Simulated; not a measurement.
## EuH2O2 (model structure) sheet: optical absorption

A sheet has no bulk dielectric constant, so the results for EuH2O2 (model structure) are given per area. The structure is a model built here, which may or may not match a known phase.

Program: an electronic-structure code. Level of theory: DFT, PBE+U, plane-wave PAW, default files, scalar-relativistic, independent-particle optical response without local fields. Results are calculated unless marked as measured.

Most raw output is cut from this account.

### Step 1. Set-up

The cell holds 5 atoms: 1 Eu, 2 O and 2 H. Its edges and angles: a = 3.828 Å, b = 3.828 Å, c = 32.526 Å, α = 90.0°, β = 90.0°, γ = 59.2°. All Ca replaced by Eu in a single layer of CaH2O2. Vacuum lies along c. The height across the vacuum is the one that the program set for its solve, not the one typed.

### Step 2. Relaxation

Spectra hang on bond lengths, so the cell is first brought to its minimum.

This step: DFT, PBE+U, plane-wave PAW, default files, scalar-relativistic, relaxation.

input.yaml reads:

```yaml
crystal:
  lattice:
    - [3.82770108, 0.0, 0.0]
    - [1.95767359, 3.2891959, 0.0]
    - [0.0, 0.0, 20.14121473]
  atoms:
    - { symbol: Eu, position: [0.32933318, 0.33209018, 0.5], spin: 7.0 }
    - { symbol: O, position: [0.0, 0.0, 0.5598824] }
    - { symbol: O, position: [0.66142336, 0.66142336, 0.4401176] }
    - { symbol: H, position: [0.91172372, 0.08850572, 0.60830592] }
    - { symbol: H, position: [0.57291764, 0.74969964, 0.39169408] }
  periodic: [true, true, false]
magnetization:
  spin_polarized: true
kpoints:
  mp_grid: { grid: [8, 8, 1] }
scf:
  occupations: { method: fermi_dirac, width: 0.05 }
hamiltonian:
  xc: pbe
  pseudopotentials: { kind: paw }
  hubbard: [{ species: Eu, l: f, u_eff: 6 }]
output:
  forces: true
  stress: true
relax:
  f_tol: 0.02
  max_steps: 50
  cell: {}
```

On the command line:

```sh
> dft run input.yaml --threads 4 --pin off --max-ram 8192MiB --backend cpu --events-out ev --progress --plain --runs-dir out
```

Elapsed: 84 s, on 4 threads of Intel Xeon 6975P-C (Granite Rapids), shared host; peak memory 1.1 GiB; 5.2 min of CPU time.

With the open boundary the program solves in a cell lengthened to 32.5 Å along the normal; volumes below are of that cell.

Step by step:

```
step  energy less that of the first step (eV)  largest force component (eV/Å)  volume (Å³)
   1                                   0.0000                          2.4769       409.50
   2                                  -0.0843                          2.2889       420.46
   3                                   0.0229                          3.9631       415.70
   4                                  -0.2218                          0.5078       421.19
   5                                  -0.2333                          0.1252       425.77
   6                                  -0.2339                          0.0060       428.48
   7                                  -0.2338                          0.0014       428.79
  8*                                  -0.2480                          0.0012       428.79
   9                                  -0.2472                          0.0046       431.51
 10*                                  -0.2488                          0.0043       431.51
  11                                  -0.2483                          0.0210       432.39
  12                                  -0.2483                          0.0002       432.36
 13*                                  -0.2489                          0.0001       432.36
 13*                                  -0.2489                          0.0001       432.36
```

Relaxation steps marked * repeat the geometry before them on a plane-wave basis chosen anew for their cell, so energy and pressure can jump there. Relaxation step 3 was tried and not accepted.

The run keeps the 2 symmetry operations that it works with, so distortions that break them were not tested.

```
cell as run  before  after  change
      a (Å)   3.828  3.918  +2.4 %
      b (Å)   3.828  3.918  +2.4 %
      γ (°)   59.24  59.99  +1.3 %
```

The atoms that moved most (Å, along periodic axes as changes of fractional coordinates times the final cell, across vacuum about the mean position):

```
atom      dx      dy      dz  length
  H4   0.086  -0.189  -0.022   0.209
  H5   0.118  -0.171   0.022   0.209
  O2  -0.084   0.113  -0.014   0.141
  O3  -0.054   0.130   0.014   0.141
 Eu1  -0.066   0.117   0.000   0.134
```

The relaxation ends with a largest force component of 7.7e-5 eV/Å.

### Step 3. Ground state and bands

The self-consistent density comes first; it also tells whether there is a gap, which decides the occupations and the need for a Drude term.

This step: DFT, PBE+U, plane-wave PAW, default files, scalar-relativistic, ground state.

The cell differs from the one that the last finished run ended in (c 32.526 → 19.320 Å).

input.yaml reads:

```yaml
crystal:
  lattice:
    - [3.9179499025, -0.0256604847, 0.0]
    - [1.9817808474, 3.3798719756, 0.0]
    - [0.0, 0.0, 19.32]
  atoms:
    - { symbol: Eu, position: [0.2950841192, 0.3663392408, 0.5], spin: 7.0 }
    - { symbol: O, position: [-0.0382292852, 0.0330241293, 0.5616836109] }
    - { symbol: O, position: [0.6283992307, 0.6996526452, 0.4383163891] }
    - { symbol: H, position: [0.9617582648, 0.0330377895, 0.6117866296] }
    - { symbol: H, position: [0.6283855705, 0.6996650952, 0.3882133704] }
magnetization:
  spin_polarized: true
kpoints:
  mp_grid: { grid: [8, 8, 1] }
  band_path:
    path:
      - [0.0, 0.0, 0.0]
      - [0.33330013, -0.33330013, 0.0]
      - [0.66669987, 0.33330013, 0.0]
      - [0.5, 0.5, 0.0]
      - [0.0, 0.0, 0.0]
    npoints: 15
scf:
  occupations: { method: fermi_dirac, width: 0.05 }
  n_extra_bands: 13
hamiltonian:
  xc: pbe
  pseudopotentials: { kind: paw }
  hubbard: [{ species: Eu, l: f, u_eff: 6 }]
output:
  forces: true
  stress: true
  populations: true
  write_bands: true
```

Elapsed: 13 s, on 4 threads; peak memory 1 GiB; 49 s of CPU time.

Numbers from this step:

| Property | Result |
| --- | --- |
| free energy | -9936.7471 eV |
| Fermi energy | 0.3357 eV |
| gap by band count | 1.235 eV |
| magnetization | 7.000 μB |
| absolute magnetization | 7.099 μB |
| site moments | 6.769, -0.01094, -0.01094, 3.11e-4, 3.11e-4 μB |
| electrons | 31 |
| symmetry operations | 2 |
| gap on the path | 1.235 eV |

There is a gap, 1.23 eV on the path, so no carriers' term is needed.

Both spins together. Electronic bands along the path, in eV, zero at the Fermi level; v1 is the highest filled band, c1 the lowest empty one:

```
          point     v4     v3     v2     v1    c1    c2    c3    c4
              Γ  -0.95  -0.84  -0.68  -0.67  0.56  0.67  1.10  1.15
0.53 of the way  -1.01  -0.93  -0.89  -0.83  1.98  2.06  2.17  2.22
              X  -1.05  -1.05  -1.01  -0.89  3.60  3.86  3.86  4.07
0.53 of the way  -1.07  -1.05  -0.84  -0.80  2.84  3.44  3.52  3.67
             A1  -1.05  -1.05  -1.01  -0.89  3.60  3.86  3.86  4.07
0.53 of the way  -1.07  -1.06  -0.89  -0.86  3.15  3.61  3.70  3.77
              Y  -1.07  -1.05  -0.84  -0.80  2.83  3.44  3.52  3.67
0.53 of the way  -0.99  -0.91  -0.83  -0.77  1.45  1.53  1.70  1.75
              Γ  -0.95  -0.84  -0.68  -0.67  0.56  0.67  1.10  1.15
```

### Step 4. Spectrum

With the density converged, the vertical transitions are summed over the zone.

This step: DFT, PBE+U, plane-wave PAW, default files, scalar-relativistic, independent-particle optical response without local fields.

input.yaml, the sections that differ from step 3:

```yaml
kpoints:
  mp_grid: { grid: [8, 8, 1] }
scf:
  occupations: { method: gaussian, width: 0.02 }
output:
  optics:
    e_range: [0, 12]
    de: 0.05
    sigma: 0.1
    nscf_kmesh: { grid: [12, 12, 1] }
    bands: { spectra_wanted_up_to: 12 }
# crystal, magnetization, hamiltonian: as in step 3
```

The job ended after 51 s (4 threads; peak memory 2.2 GiB; 3.2 min of CPU time).

Read-outs, printed or worked out from the files:

| Quantity | Value |
| --- | --- |
| magnetization | 7 μB |
| site moments | 6.769, -0.01095, -0.01095, 3.14e-4, 3.14e-4 μB |
| static polarisability along x | 0.9007 Å |
| onset (0.5 % absorbance, or the direct gap if higher) | 3.565 eV |
| strongest absorbance peak | 11.23 eV |
| peak absorbance | 9.139 % |
| least direct gap on the mesh | 1.236 eV |
| bands summed | 61 |
| spectra valid up to | 16.50 eV |
| program's estimate of the k-sum error in Im epsilon | 0.13 % |
| electrons in the f-sum | 14.23 |

The absorbance of the free sheet, E ∥ x or y has structure finer than the step of the table below, so its rows give means over 0.5 eV, whole bins alone (the curve runs from 0 to 12 eV). Peaks (eV: height): 4.20: 2.55, 7.95: 5.70, 11.25: 9.10, 11.70: 7.75.

The absorbance of the free sheet, E ∥ x or y by photon energy; means over each step:

```
photon energy (eV)  absorbance of the free sheet, E ∥ x or y (%)
               0.5                                             0
               1.0                                       0.00930
               1.5                                        0.0781
               2.0                                        0.0697
               2.5                                        0.0996
               3.0                                         0.114
               3.5                                         0.417
               4.0                                          2.01
               4.5                                          2.19
               5.0                                          1.85
               5.5                                          1.64
               6.0                                          1.51
               6.5                                          2.28
               7.0                                          3.63
               7.5                                          4.25
               8.0                                          5.27
               8.5                                          3.79
               9.0                                          3.27
               9.5                                          3.72
              10.0                                          4.92
              10.5                                          5.85
              11.0                                          7.81
              11.5                                          7.44
```

The Im polarisability per area, E ∥ x or y by photon energy; read off at these points:

photon energy (eV), Im polarisability per area, E ∥ x or y (Å) and a bar:
```
    1.000       0.00 
    1.250       0.09 ##
    1.500       0.08 ##
    1.750       0.05 #
    2.000       0.05 #
    2.250       0.06 #
    2.500       0.06 #
    2.750       0.06 #
    3.000       0.06 #
    3.250       0.06 #
    3.500       0.12 ###
    3.750       0.38 ########
    4.000       0.93 ####################
    4.200       0.98 #####################
    4.250       0.96 #####################
    4.500       0.73 ################
    4.750       0.67 ##############
    5.000       0.59 #############
    5.250       0.56 ############
    5.500       0.47 ##########
    5.750       0.42 #########
    6.000       0.38 ########
    6.250       0.46 ##########
    6.500       0.50 ###########
    6.750       0.70 ###############
    7.000       0.87 ###################
    7.250       0.90 ###################
    7.500       0.85 ##################
    7.750       1.04 ######################
    7.950       1.19 ##########################
    8.000       1.16 #########################
    8.250       0.94 ####################
    8.500       0.71 ###############
    8.750       0.62 #############
    9.000       0.56 ############
    9.250       0.62 #############
    9.500       0.65 ##############
    9.750       0.68 ###############
   10.000       0.90 ###################
   10.250       0.79 #################
   10.500       1.03 ######################
   10.750       0.97 #####################
   11.000       1.24 ##########################
   11.200       1.40 ##############################
   11.250       1.40 ##############################
   11.500       0.93 ####################
   11.700       1.13 ########################
   11.750       1.08 #######################
   12.000       0.76 ################
```

The Re polarisability per area, E ∥ x or y by photon energy:

photon energy (eV), Re polarisability per area, E ∥ x or y (Å) and a bar from the least value:
```
      0.0       0.90 #####################
      0.5       0.91 #####################
      1.0       0.95 ######################
      1.5       0.91 #####################
      2.0       0.96 ######################
      2.5       0.99 #######################
      3.0       1.09 ########################
      3.5       1.41 ##############################
      4.0       1.36 #############################
      4.5       0.72 ##################
      5.0       0.68 #################
      5.5       0.68 #################
      6.0       0.81 ###################
      6.5       1.01 #######################
      7.0       0.92 ######################
      7.5       0.75 ##################
      8.0       0.40 ############
      8.5       0.21 #########
      9.0       0.42 #############
      9.5       0.47 ##############
     10.0       0.50 ##############
     10.5       0.45 #############
     11.0       0.37 ############
     11.5      -0.18 ##
     12.0      -0.31
```

### Step 5. Results

```yaml
gap_on_the_path: 1.23 eV
static_polarisability_along_x: 0.901 Å
onset_0p5_absorbance_or_the_direct_gap_if_higher: 3.56 eV
strongest_absorbance_peak: 11.2 eV
peak_absorbance: 9.14 %
```

At this level (PBE+U, independent particles) the EuH2O2 sheet has a static in-plane polarisability of 0.90 Å and absorbs 0.1 % of green light at normal incidence. The absorbance passes 0.5 % only at 3.56 eV, 2.33 eV above the least direct gap: the lowest transitions are weak or forbidden for this polarisation, or few states take part. In the base run the highest peak of the absorbance is 9.1 % of normally incident light, at 11.23 eV (E ∥ x, up to 12 eV). Excitons and phonon-assisted transitions are missing, and so are local fields. In the base run ε includes the program's bounded estimate of what the bands above those summed add. Spin-orbit coupling is left out although heavy atoms are present. The magnetic state comes from one start and need not be the lowest. In the base run the cell is 19.3 Å high, and the in-plane polarisability is (ε − 1) times that height over 4π; a run in another cell uses its own height.

[Logs are printed without paths, hosts, clocks, repeated set-up lines and the standing remarks that a program may print on its own settings, such as how far it seeks lower states.]

[Hosts, paths, dates, database ids (printed as entryN), source tags and the programs' standing remarks are cut or masked in the printed files.]
